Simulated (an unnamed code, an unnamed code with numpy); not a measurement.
# BaTiO3: Seebeck coefficient, 300 K against p-type doping, fitted and tested on a withheld row

System: BaTiO3, 1 Ba, 1 Ti and 3 O in the cell, space group R3m. Cell as run: a = 3.989, b = 3.989, c = 3.989 Å, angles 89.9, 89.9, 89.9°, 5 atoms. From the study “Carriers in BaTiO3”.

Method: DFT PBEsol, scalar-relativistic, plane waves, PAW; PAW set soft_1 (unnamed code). Settings shared by all rows: cutoff 600 eV. At 300 K and 1e18 cm⁻³ the electrons give a Lorenz number of 2.14e-8 V²/K², against 1.86e-8 for one parabolic band: non-parabolic or further bands raise it, and so does an edge that the interpolation resolves poorly, so the value is rough. Semilocal functionals usually give gaps that are too small, and light masses that are too light along with them. Spin–orbit coupling is left out, which can shift and split bands of the heavier elements.

Boltzmann transport in rigid bands with a constant relaxation time, without phonon drag. Mean of the diagonal.

The table, with one value held back:

| p-type doping (cm⁻³) | Seebeck coefficient, 300 K (μV/K) |
| --- | --- |
| 1.000e17 | 945.6 |
| 1.000e18 | 747.2 |
| 3.000e18 | 652.6 |
| 1.000e19 | ? |
| 3.000e19 | 454.7 |
| 1.000e20 | 352.3 |
| 3.000e20 | 260.9 |
| 1.000e21 | 165.0 |

Choose a law, fit it, and give the withheld Seebeck coefficient, 300 K (p-type doping = 1.000e19 cm⁻³).

**Law.** For a non-degenerate semiconductor the Seebeck coefficient moves by (k/e) ln 10 = 198 μV/K for each decade of carriers, a straight line in log10 n. Only rows with |S| over 200 μV/K (a picked bound, near the onset of degeneracy) and past any maximum of |S| are used. In symbols, S = c0 + c1 log10 n, with Seebeck coefficient, 300 K in μV/K.

**Fit.** Least squares on 6 rows: the means are 18.9052 for log10 n and 568.883 for the value; the sums about the means are Sxx = 8.62863 and Sxy = -1701.47. So c1 = Sxy/Sxx = -197.189 and c0 = 568.883 − c1 × 18.9052 = 4296.78.

| p-type doping (cm⁻³) | log10 n | computed | fit | computed − fit |
| --- | --- | --- | --- | --- |
| 1.000e17 | 17 | 945.6 | 944.57 | 1.03 |
| 1.000e18 | 18 | 747.2 | 747.38 | -0.18 |
| 3.000e18 | 18.477 | 652.6 | 653.32 | -0.72 |
| 3.000e19 | 19.477 | 454.7 | 456.13 | -1.43 |
| 1.000e20 | 20 | 352.3 | 353.00 | -0.70 |
| 3.000e20 | 20.477 | 260.9 | 258.94 | 1.96 |

The slope is -197 μV/K a decade, 99 % of the non-degenerate 198.

**Prediction.** At p-type doping = 1.000e19 cm⁻³, log10 n = 19, so the law predicts 550.19 μV/K. The computed value is 549.0 μV/K, 1.19 below the prediction (0.2 % of it). The row lies between fitted rows, so this is an interpolation. The miss is about equal to the rms residual of the fit, 1.15.

Measured cost of this study's runs, whether or not they are used above (unnamed code, PBEsol, BaTiO3, 5 atoms, k-mesh 6×6×6, cutoff 600 eV), all on 4 threads of Arm Neoverse V1, shared host:

| run | dense mesh | runs | wall time |
| --- | --- | --- | --- |
| SCF | – | 1 | 4.5 s |
| cell relaxation | – | 2 | 15 to 20 s each |
| SCF, dense-mesh levels and bands, from a saved state | 12×12×12 | 1 | 18 s |
| SCF and states at listed k-points, from a saved state | – | 3 | 4.1 to 14 s each |

Each time is that of one step. Some steps read the files of earlier runs, which need not all be listed here.

[Hosts, paths, dates, database ids (printed as entryN), source tags and the programs' standing remarks are cut or masked in the printed files.]
